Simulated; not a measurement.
## CuPd (Pm-3m): electron–phonon couplings under several functionals

Wanted: frequencies and mean-square deformation potentials of CuPd (Pm-3m) by level of theory.

Method: DFT PBEsol, scalar-relativistic, plane waves, PAW, in the first sound run; inputs show where later runs differ.

**1. Set-up**

It takes space group Pm-3m (No. 221, cubic). The conventional cell has a = 2.988 Å, b = 2.988 Å, c = 2.988 Å, α = 90.00°, β = 90.00°, γ = 90.00°. Nearest to Cu lie 8 Pd at 2.59 Å. Nearest to Pd lie 8 Cu at 2.59 Å. Farther neighbours are not listed.

**2. Relaxation**

The structure is brought to rest under this functional.

input.yaml

```yaml
crystal:
  lattice:
    - [2.988, 0.0, 0.0]
    - [0.0, 2.988, 0.0]
    - [0.0, 0.0, 2.988]
  atoms:
    - { symbol: Cu, position: [0.0, 0.0, 0.0] }
    - { symbol: Pd, position: [0.5, 0.5, 0.5] }
kpoints:
  mp_grid: { grid: [10, 10, 10] }
hamiltonian:
  xc: pbesol
scf:
  occupations: { method: gaussian, width: 0.1 }
output:
  forces: true
  stress: true
  eigenvalues: true
relax:
  adjacent_minimum: "off"
  f_tol: 0.005
  max_steps: 80
  cell: { stress_tol: 0.05 }
```

Started as:

```bash
$ dft run input.yaml --threads 8 --pin off --max-ram 20480MiB --backend cpu --events-out ev --progress --plain --runs-dir out
```

Numbers of over 12 decimals in the logs are rounded to 6 here.

The log of the run:

```text
[the first part of the log is left out]
  E_xc         = -257.025918
  E_vxc        = -326.991540  (∫ρ·V_xc dr)
  E_paw        = -5312.634358  (= ΣΔE_a)
  E_vpaw       = -781.559810  (= ΣTr[D̂ρ^β])
  E_aug_tail   = 0.000571  (compensation charges beyond the density's cutoff)
  E_ewald      = -6057.458429
  E_core_change = 0.508726  (= ΣΔE_core)
  E_smearing   = -0.006188  (= −TS)
  E_closure    = -0.000000  (closes the sum)
  Σ components = -13495.644229   (vs F -13495.644229, Δ=0.00e0)
--- Forces (eV/Å), atoms counted from 1 ---
  atom   1  Cu     0.00000000     0.00000000     0.00000000
  atom   2  Pd    -0.00000000     0.00000000     0.00000000
  max |Σ_I F_I| component: 8.22e-30 eV/Å
--- Stress (GPa, compression-positive) ---
       -0.003233      -0.000000      -0.000000
       -0.000000      -0.003233       0.000000
       -0.000000       0.000000      -0.003233
  P = ⅓ Tr σ = -0.0032 GPa (-0.032 kbar)
--- Band table (eV; the first three rows and the last of 56) ---
  k-point 0: bands = ["-93.0141", "-65.3390", "-50.5413", "-50.5413", "-50.5413", "-31.0501", "-31.0501", "-31.0501", "10.3933", "13.7280", "13.7280", "15.9200", "15.9200", "15.9200", "17.3106", "17.3106", "18.3226", "18.3226", "18.3226", "27.4138", "27.4138", "27.4138", "34.6491"]
  k-point 1: bands = ["-93.0141", "-65.3384", "-50.5422", "-50.5413", "-50.5413", "-31.0600", "-31.0494", "-31.0494", "10.5900", "13.8073", "13.8284", "15.9180", "15.9180", "15.9723", "17.2276", "17.3436", "18.1369", "18.1369", "18.2647", "26.2938", "27.8194", "27.8194", "34.4922"]
  k-point 2: bands = ["-93.0140", "-65.3367", "-50.5445", "-50.5411", "-50.5411", "-31.0859", "-31.0475", "-31.0475", "11.1589", "14.0378", "14.0897", "15.9227", "15.9227", "16.1238", "16.9869", "17.4357", "17.6838", "17.6838", "18.0986", "24.1247", "28.9264", "28.9264", "34.0881"]
  k-point 55: bands = ["-93.0127", "-65.3189", "-50.5491", "-50.5491", "-50.5491", "-31.1327", "-31.1327", "-31.1327", "14.3864", "14.3864", "14.3864", "15.7135", "15.7135", "15.7135", "17.1879", "17.1879", "18.2478", "18.2478", "24.8835", "26.4483", "26.4483", "26.4483", "27.8939"]
--- Relaxed structure (3 steps of the walk, 3 accepted, 2 SCFs on fresh bases) ---
  F+E_penalty+E_count = -13495.64422924 eV   max|allowed force component| = 4.306e-30 eV/Å   (the final SCF, on the basis selected at the relaxed cell)
  cell:  # Å, volume = 25.9882 Å³
    - [2.962048, 0, 0]
    - [0, 2.962048, 0.0]
    - [0, 0.0, 2.962048]
  atoms:
    - { symbol: Cu, position: [0, 0, 0] }
    - { symbol: Pd, position: [0.5, 0.5, 0.5] }
```

It took 1.7 s on 8 threads of Arm Neoverse V2, shared host; peak memory 0.37 GiB.

The steps of the relaxation:

```tsv
step	energy less that of the first step (eV)	largest force component (eV/Å)	pressure (GPa)	volume (Å³)
1	0.0000	0.0000	-4.54	26.68
2	-0.0104	0.0000	0.04	25.98
3	-0.0100	0.0000	0.06	25.98
4	-0.0100	0.0000	0.00	25.99
5	-0.0100	0.0000	0.00	25.99
```

The log counts 2 steps on a newly chosen plane-wave basis, not all of them marked here; energy and pressure can jump at such steps.

```tsv
conventional cell, symmetrised	before	after	change
a (Å)	2.988	2.962	-0.9 %
b (Å)	2.988	2.962	-0.9 %
c (Å)	2.988	2.962	-0.9 %
volume (Å³/atom)	13.34	12.99	-2.6 %
```

The relaxed structure:

```xyz
2
Lattice="2.9620 0.0000 0.0000 0.0000 2.9620 0.0000 0.0000 0.0000 2.9620" Properties=species:S:1:pos:R:3 pbc="T T T"
Cu    0.0000    0.0000    0.0000
Pd    1.4810    1.4810    1.4810
```

This step gave:

```yaml
pressure: -0.003233 GPa
volume_per_atom: 12.99 Å³/atom
metallic_on_mesh: yes
gap_on_the_k_mesh: 0 eV
```

The largest force is now zero by symmetry and the largest stress component 0.0032 GPa, small enough for phonons.

**3. Couplings from displaced supercells: Gaussian smearing of 0.3 eV**

Displaced supercells give the couplings at their own wavevectors under any functional, without linear response.

input.yaml

```yaml
crystal:
  lattice:
    - [2.9620481752, 0.0, 0.0]
    - [0.0, 2.9620481752, 0.0]
    - [0.0, 0.0, 2.9620481752]
  atoms:
    - { symbol: Cu, position: [0.0, 0.0, 0.0] }
    - { symbol: Pd, position: [0.5, 0.5, 0.5] }
kpoints:
  mp_grid: { grid: [8, 8, 8] }
hamiltonian:
  xc: pbesol
scf:
  occupations: { method: gaussian, width: 0.3 }
output:
  eigenvalues: true
phonons:
  method: fd
  supercell: [2, 2, 2]
  temperatures: { t_max: 1000, t_step: 50 }
  qpath:
    path:
      - [[0.0, 0.0, 0.0], [0.0, 0.5, 0.0], [0.5, 0.5, 0.0], [0.0, 0.0, 0.0], [0.5, 0.5, 0.5], [0.0, 0.5, 0.0]]
      - [[0.5, 0.5, 0.5], [0.5, 0.5, 0.0]]
    npoints: 10
  commensurate_couplings: { mesh: [16, 16, 16] }
```

The log of the run:

```text
[...]
Crystal: 16 atoms, lattice volume = 207.906 Å³
Basis set: ecut = 420 eV, 3959 PW (Γ), exchange–correlation on 80×80×80 points (8 copies of the dense FFT grid, shifted against one another)
Bands: 184, of which v1, the nominal top of the filled ones, is band 148 counted from 1 (147 counted from 0)
Symmetry: 384 space group operations
k-points: 10 of 64
[...]
SCF iter   1: F=—  HF=-107965.385942 eV  |F-HF|=—  |Δ(HF+E_count)|=         —  Δρ=2.44e-8  dr2=8.61e-13  ethr=1.00e-12  ⟨swp⟩=3.0  Hψ=4590  notcnv=0  defer=5
[...]
SCF iter   2: F=-107965.385942 eV  HF=-107965.385942 eV  |F-HF|=1.46e-11  |Δ(HF+E_count)|=    0.00e0  Δρ=9.79e-9  dr2=9.57e-14  ethr=1.00e-12  ⟨swp⟩=4.2  Hψ=3917  notcnv=0
SCF 1 converged in 2 iterations: F = -107965.385942 eV  dr2 = 9.57e-14
[...]
Crystal: 2 atoms, lattice volume = 25.988 Å³
Basis set: ecut = 420 eV, 485 PW (Γ), exchange–correlation on 40×40×40 points (8 copies of the dense FFT grid, shifted against one another)
Bands: 23, of which v1, the nominal top of the filled ones, is band 19 counted from 1 (18 counted from 0)
Symmetry: 48 space group operations
k-points: 35 of 512
[...]
SCF iter   1: F=—  HF=-13495.680382 eV  |F-HF|=—  |Δ(HF+E_count)|=         —  Δρ=1.42e-2  dr2=3.10e-2  ethr=1.77e-3  ⟨swp⟩=4.9  Hψ=3176  notcnv=0
[...]
SCF iter   7: F=-13495.673243 eV  HF=-13495.673243 eV  |F-HF|=7.28e-12  |Δ(HF+E_count)|=  1.04e-10  Δρ=1.73e-7  dr2=3.43e-12  ethr=1.00e-12  ⟨swp⟩=3.0  Hψ=2188  notcnv=0
SCF 2 converged in 7 iterations: F = -13495.673243 eV  dr2 = 3.43e-12
[...]
NSCF: frozen V_eff on 165 k-points
phonons: the bands overlap, so this run is a metal and interpolates without the dipole-dipole term. If the crystal is really an insulator or semiconductor, its LO-TO splitting is missing
Symmetry: 6 space group operations
k-points: 13 of 64 (time reversal used)
iter 1 solved again at ethr=9.35e-9 eV; its pass at ethr=3.10e-3 eV (dr2=2.77e-5 eV) is discarded
[...]
SCF iter   8: F=-107965.385917 eV  HF=-107965.385917 eV  |F-HF|=0.00e0  |Δ(HF+E_count)|=    0.00e0  Δρ=4.16e-8  dr2=2.80e-12  ethr=1.00e-12  ⟨swp⟩=4.8  Hψ=8785  notcnv=0
SCF 3 converged in 8 iterations: F = -107965.385917 eV  dr2 = 2.80e-12
[...]
SCF iter   8: F=-107965.385914 eV  HF=-107965.385914 eV  |F-HF|=1.46e-11  |Δ(HF+E_count)|=    0.00e0  Δρ=4.57e-8  dr2=2.56e-12  ethr=1.00e-12  ⟨swp⟩=5.0  Hψ=8679  notcnv=0
SCF 4 converged in 8 iterations: F = -107965.385914 eV  dr2 = 2.56e-12
[...]
SCF converged after 2 iterations
Free energy (F): -107965.385942 eV
[...]
Internal energy: -107964.922897 eV  (E = F + TS)
E sigma→0 (E₀):  -107965.154420 eV
Entropy (-TS):   -0.463045 eV (-28.940 meV/atom)
Fermi energy:    18.522935 eV
[...]
--- Band table (eV; the first three rows and the last of 10) ---
  k-point 0: bands = [... 144 lower, 18.4759, 18.4759, 18.4759, 18.4759, 19.1662, 19.1662, 19.1662, 19.1662, ... 32 higher]
  k-point 1: bands = [... 144 lower, 18.3080, 18.3080, 18.3836, 18.3836, 18.9686, 18.9686, 19.5380, 19.5380, ... 32 higher]
  k-point 2: bands = [... 144 lower, 18.1987, 18.1987, 18.4833, 18.4833, 18.4833, 18.4833, 19.6469, 19.6469, ... 32 higher]
  k-point 9: bands = [... 144 lower, 18.2186, 18.2186, 18.2186, 18.2186, 18.2186, 18.2186, 18.2186, 18.2186, ... 32 higher]
--- Phonons: 2 displaced members + reference (amplitude 0.0025 Å, Σ member SCF iterations 16) ---
  symmetry images taken by strict's conditions (phonons.symmetry_images: auto; settled by the electron–phonon couplings asked for (phonons.commensurate_couplings))
  ASR residual: 5.169e-4 → 0.000e0 eV/Å²; symmetrization residual: 3.405e-5 eV/Å²
  largest component of a force at the reference: 1.8e-28 eV/Å
  ASR residual per site (eV/Å²): 2.97e-4 5.17e-4
  Γ frequencies (cm⁻¹): 0.00 0.00 0.00 225.11 225.11 225.11
  density of states and harmonic sums: on the 22×22×22 q-mesh, interpolated from the force constants of a 2×2×2 supercell (no non-analytic term)
  largest difference from the sums on the solved wave vectors: F 6.32e-2 eV, S 9.55e-5 and C_V 3.23e-5 eV/K
  zero-point energy: 0.059318 eV/cell   skipped modes (ω ≤ 0): 3   left out of the sums: 4.70e-5 of the cell's modes: C_V's classical limit lies that fraction below 3 k_B per atom; for a crystal, a wire or a layer, F and S can be off by more, and a phonons.interpolated_qmesh denser along its periods is the remedy for the sampling
--- Electron–phonon couplings at the supercell's wavevectors ---
  state of the undisplaced supercell: not shown to be the lowest
  width 0.196 eV: 0.4704 states/eV per spin and cell of the deck; 1.2 effective pairs of levels carry the sum of the wavevector with the fewest (too few for a mean over the Fermi surface: type a denser kpoints.mp_grid, or phonons.commensurate_couplings.mesh where the run serves it)
[...]
the sum of the mean-square elements of a wavevector's modes changes by up to 456 % from one width to the next
  largest symmetry spillage (the part of a state that a symmetry operation carries out of the states read, times the state's relative weight): 3.6e-15; largest part of a state at the Fermi level at other wavevectors: 3.1e-15; largest part that the displaced supercells' bands leave out of one (if empty, times its weight): 2.0e-6; largest element of a rigid motion over the largest of one site's: 2.8e-15
--- Electron–phonon couplings at the supercell's wavevectors, on the mesh [16, 16, 16] ---
  state of the deck's cell: not shown to be the lowest (behind its own solve no lower one is searched for)
  the Fermi level of this mesh's own levels, counted from the SCF's: -0.0023 eV
[...]
```

Elapsed: 15 s, on 8 threads; peak memory 1.8 GiB; 1.8 min of CPU time.

This step gave:

```yaml
zero_point_energy: 0.05932 eV/cell
share_of_imaginary_modes_in_the_plain_interpolation_between_solved_wavevectors: 0
highest_frequency_solved_or_plainly_interpolated: 245.1 cm⁻¹
debye_temperature_second_moment: 315 K
```

At the supercell's wavevectors; few wavevectors, no converged lambda. Couplings at the supercell's wavevectors:

```tsv
channel	q1	q2	q3	star	mode	omega (meV)	lambda, width 0.196 eV	lambda, width 0.393 eV	<D²> (eV/Å)², width 0.196 eV	<D²> (eV/Å)², width 0.393 eV
1	0	0	0	1	4	27.91	0.002648	0.00871	0.01729	0.09604
1	0	0	0	1	5	27.91	0.002648	0.00871	0.01729	0.09604
1	0	0	0	1	6	27.91	0.002648	0.00871	0.01729	0.09604
1	0	0	0.5	3	1	16.82	0.01181	0.02675	0.1801	0.2798
1	0	0	0.5	3	2	16.82	0.01181	0.02675	0.1801	0.2798
1	0	0	0.5	3	3	21.72	0.02639	0.01569	0.6708	0.2737
1	0	0	0.5	3	4	23.27	6.62e-4	0.007807	0.01154	0.09337
1	0	0	0.5	3	5	23.27	6.62e-4	0.007807	0.01154	0.09337
1	0	0	0.5	3	6	24.26	0.05165	0.02415	0.9784	0.3138
1	0	0.5	0.5	3	1	5.773	0.03075	0.1484	0.02274	0.1049
1	0	0.5	0.5	3	2	5.773	0.03075	0.1484	0.02274	0.1049
1	0	0.5	0.5	3	3	16.42	0.01459	0.04553	0.1138	0.3393
1	0	0.5	0.5	3	4	22.68	4.53e-5	0.001868	4.03e-4	0.01587
1	0	0.5	0.5	3	5	30.39	0.00298	0.007793	0.05812	0.1452
1	0	0.5	0.5	3	6	30.39	0.00298	0.007793	0.05812	0.1452
1	0.5	0.5	0.5	1	1	20.22	0.01406	0.02159	0.1317	0.2717
1	0.5	0.5	0.5	1	2	20.22	0.01406	0.02159	0.1317	0.2717
1	0.5	0.5	0.5	1	3	20.22	0.01406	0.02159	0.1317	0.2717
1	0.5	0.5	0.5	1	4	22.27	0.1701	0.0458	1.153	0.4173
1	0.5	0.5	0.5	1	5	22.27	0.1701	0.0458	1.153	0.4173
1	0.5	0.5	0.5	1	6	22.27	0.1701	0.0458	1.153	0.4173
```

At the supercell's wavevectors; few wavevectors, no converged lambda. The same on a denser k mesh:

```tsv
channel	q1	q2	q3	star	mode	omega (meV)	lambda, width 0.196 eV	lambda, width 0.393 eV	<D²> (eV/Å)², width 0.196 eV	<D²> (eV/Å)², width 0.393 eV
1	0	0	0	1	4	27.91	0.004705	0.009278	0.03132	0.1006
1	0	0	0	1	5	27.91	0.004705	0.009278	0.03132	0.1006
1	0	0	0	1	6	27.91	0.004705	0.009278	0.03132	0.1006
1	0	0	0.5	3	1	16.82	0.006902	0.02687	0.1888	0.2886
1	0	0	0.5	3	2	16.82	0.006902	0.02687	0.1888	0.2886
1	0	0	0.5	3	3	21.72	0.01345	0.01379	0.6134	0.2469
1	0	0	0.5	3	4	23.27	7.93e-4	0.007881	0.02481	0.0968
1	0	0	0.5	3	5	23.27	7.93e-4	0.007881	0.02481	0.0968
1	0	0	0.5	3	6	24.26	0.01345	0.01927	0.4572	0.2573
1	0	0.5	0.5	3	1	5.773	0.06877	0.1818	0.06933	0.134
1	0	0.5	0.5	3	2	5.773	0.06877	0.1818	0.06933	0.134
1	0	0.5	0.5	3	3	16.42	0.008112	0.03114	0.08625	0.242
1	0	0.5	0.5	3	4	22.68	4.44e-4	0.002117	0.005378	0.01876
1	0	0.5	0.5	3	5	30.39	0.003225	0.005909	0.08576	0.1149
1	0	0.5	0.5	3	6	30.39	0.003225	0.005909	0.08576	0.1149
1	0.5	0.5	0.5	1	1	20.22	0.01977	0.03025	0.4302	0.3866
1	0.5	0.5	0.5	1	2	20.22	0.01977	0.03025	0.4302	0.3866
1	0.5	0.5	0.5	1	3	20.22	0.01977	0.03025	0.4302	0.3866
1	0.5	0.5	0.5	1	4	22.27	0.03355	0.03221	0.5285	0.2981
1	0.5	0.5	0.5	1	5	22.27	0.03355	0.03221	0.5285	0.2981
1	0.5	0.5	0.5	1	6	22.27	0.03355	0.03221	0.5285	0.2981
```

Among the solved wavevectors the lowest mode, translations apart, is 46.6 cm⁻¹, so these are real on this k mesh.

**4. Couplings from displaced supercells: a Hubbard U, Gaussian smearing of 0.3 eV**

Displaced supercells give the couplings at their own wavevectors under any functional, without linear response.

This step: DFT PBEsol+U, scalar-relativistic, plane waves, PAW.

input.yaml: that of step 3 with these lines changed.

```diff
@@ -12,2 +12,3 @@
   xc: pbesol
+  hubbard: { sites: [{ species: Cu, l: d, u_eff: 4.0 }] }
 scf:
@@ -25,2 +26,2 @@
     npoints: 10
-  commensurate_couplings: { mesh: [16, 16, 16] }
+  commensurate_couplings: {}
```

The log of the run:

```text
Cu: projections on atomic orbitals take those of the free atom [Ne] 3s2 3p6 3d10 4s1, of charge +0.00 (hamiltonian.pseudopotentials.projection_atoms); the dataset's partial waves leave at most 2.0e-6 of an orbital's norm unspanned inside its sphere
Pd: projections on atomic orbitals take those of the free atom [Ar 3d10] 4s2 4p6 4d10, of charge +0.00 (hamiltonian.pseudopotentials.projection_atoms); the dataset's partial waves leave at most 1.0e-5 of an orbital's norm unspanned inside its sphere
[...]
Crystal: 16 atoms, lattice volume = 207.906 Å³
Basis set: ecut = 420 eV, 3959 PW (Γ), exchange–correlation on 80×80×80 points (8 copies of the dense FFT grid, shifted against one another)
Bands: 184, of which v1, the nominal top of the filled ones, is band 148 counted from 1 (147 counted from 0)
Symmetry: 384 space group operations
k-points: 10 of 64
[...]
SCF iter   1: F=—  HF=-107991.017619 eV  |F-HF|=—  |Δ(HF+E_count)|=         —  Δρ=2.31e-1  dr2=1.46e2  ethr=3.10e-3  ⟨swp⟩=5.6  Hψ=6376  notcnv=0  defer=4
[...]
SCF iter  13: F=-107962.645161 eV  HF=-107962.645161 eV  |F-HF|=2.91e-11  |Δ(HF+E_count)|=  2.91e-11  Δρ=6.30e-8  dr2=7.93e-12  ethr=1.00e-12  ⟨swp⟩=9.7  Hψ=8797  notcnv=0
SCF 1 converged in 13 iterations: F = -107962.645161 eV  dr2 = 7.93e-12
[...]
Symmetry: 6 space group operations
k-points: 13 of 64 (time reversal used)
[...]
SCF iter  12: F=-107962.645136 eV  HF=-107962.645136 eV  |F-HF|=2.91e-11  |Δ(HF+E_count)|=  1.46e-11  Δρ=2.47e-8  dr2=1.79e-12  ethr=1.00e-12  ⟨swp⟩=3.0  Hψ=7900  notcnv=0
SCF 2 converged in 12 iterations: F = -107962.645136 eV  dr2 = 1.79e-12
[...]
SCF iter  11: F=-107962.645132 eV  HF=-107962.645132 eV  |F-HF|=1.46e-11  |Δ(HF+E_count)|=  2.91e-11  Δρ=4.05e-8  dr2=4.60e-12  ethr=1.00e-12  ⟨swp⟩=4.7  Hψ=8231  notcnv=0
SCF 3 converged in 11 iterations: F = -107962.645132 eV  dr2 = 4.60e-12
[...]
SCF converged after 13 iterations
Free energy (F): -107962.645161 eV
[...]
Internal energy: -107962.261285 eV  (E = F + TS)
E sigma→0 (E₀):  -107962.453223 eV
Entropy (-TS):   -0.383877 eV (-23.992 meV/atom)
Fermi energy:    18.152935 eV
[...]
--- Band table (eV; the first three rows and the last of 10) ---
  k-point 0: bands = [... 144 lower, 18.0525, 18.0525, 18.1115, 18.1115, 19.1783, 19.1783, 19.1783, 19.1783, ... 32 higher]
  k-point 1: bands = [... 144 lower, 17.8127, 17.8224, 18.0611, 18.1028, 18.9272, 18.9272, 19.5039, 19.5039, ... 32 higher]
  k-point 2: bands = [... 144 lower, 18.0819, 18.0819, 18.2947, 18.2947, 18.2947, 18.2947, 19.5892, 19.5892, ... 32 higher]
  k-point 9: bands = [... 144 lower, 17.8588, 17.8588, 17.8588, 17.8588, 17.8588, 17.8588, 17.8588, 17.8588, ... 32 higher]
[...]
ASR residual: 3.522e-4 → 0.000e0 eV/Å²; symmetrization residual: 1.527e-5 eV/Å²
  largest component of a force at the reference: 1.2e-27 eV/Å
  ASR residual per site (eV/Å²): 1.28e-4 3.52e-4
  Γ frequencies (cm⁻¹): 0.00 0.00 0.00 228.45 228.45 228.45
[...]
--- Electron–phonon couplings at the supercell's wavevectors ---
  state of the undisplaced supercell: not shown to be the lowest; the run lists against it: filled_band_counts_differ_across_k_points
[...]
```

The job ended after 24 s (8 threads; peak memory 2 GiB).

Numbers from this step:

```yaml
zero_point_energy: 0.05948 eV/cell
highest_frequency_solved_or_plainly_interpolated: 247.1 cm⁻¹
debye_temperature_second_moment: 317 K
```

At the supercell's wavevectors; few wavevectors, no converged lambda. Couplings at the supercell's wavevectors:

```tsv
channel	q1	q2	q3	star	mode	omega (meV)	lambda, width 0.196 eV	lambda, width 0.393 eV	<D²> (eV/Å)², width 0.196 eV	<D²> (eV/Å)², width 0.393 eV
1	0	0	0	1	4	28.32	1.56e-5	0.003499	1.23e-4	0.04679
1	0	0	0	1	5	28.32	1.56e-5	0.003499	1.23e-4	0.04679
1	0	0	0	1	6	28.32	1.56e-5	0.003499	1.23e-4	0.04679
1	0	0	0.5	3	1	17.16	0.06882	0.0287	0.6539	0.3
1	0	0	0.5	3	2	17.16	0.06882	0.0287	0.6539	0.3
1	0	0	0.5	3	3	21.56	0.02757	0.02569	0.4134	0.4238
1	0	0	0.5	3	4	23.56	3.85e-4	0.003158	0.004118	0.03717
1	0	0	0.5	3	5	23.56	3.85e-4	0.003158	0.004118	0.03717
1	0	0	0.5	3	6	24.07	0.07995	0.03368	0.8928	0.4139
1	0	0.5	0.5	3	1	4.383	0.018	0.1373	0.01199	0.0704
1	0	0.5	0.5	3	2	4.383	0.018	0.1373	0.01199	0.0704
1	0	0.5	0.5	3	3	16.53	0.1743	0.05732	2.157	0.5461
1	0	0.5	0.5	3	4	22.84	1.75e-4	6.43e-4	0.002469	0.006984
1	0	0.5	0.5	3	5	30.64	0.00122	0.004273	0.03787	0.1021
1	0	0.5	0.5	3	6	30.64	0.00122	0.004273	0.03787	0.1021
1	0.5	0.5	0.5	1	1	20.41	0.004338	0.0166	0.08282	0.2252
1	0.5	0.5	0.5	1	2	20.41	0.004338	0.0166	0.08282	0.2252
1	0.5	0.5	0.5	1	3	20.41	0.004338	0.0166	0.08282	0.2252
1	0.5	0.5	0.5	1	4	22.47	0.08502	0.03612	1.175	0.3547
1	0.5	0.5	0.5	1	5	22.47	0.08502	0.03612	1.175	0.3547
1	0.5	0.5	0.5	1	6	22.47	0.08502	0.03612	1.175	0.3547
```

Among the solved wavevectors the lowest mode, translations apart, is 35.4 cm⁻¹, so these are real on this k mesh.

[end of part 1 of 2]

[Logs are printed without paths, hosts, clocks, repeated set-up lines and the standing remarks that a program may print on its own settings, such as how far it seeks lower states.]

[Hosts, paths, dates, database ids (printed as entryN), source tags and the programs' standing remarks are cut or masked in the printed files.]
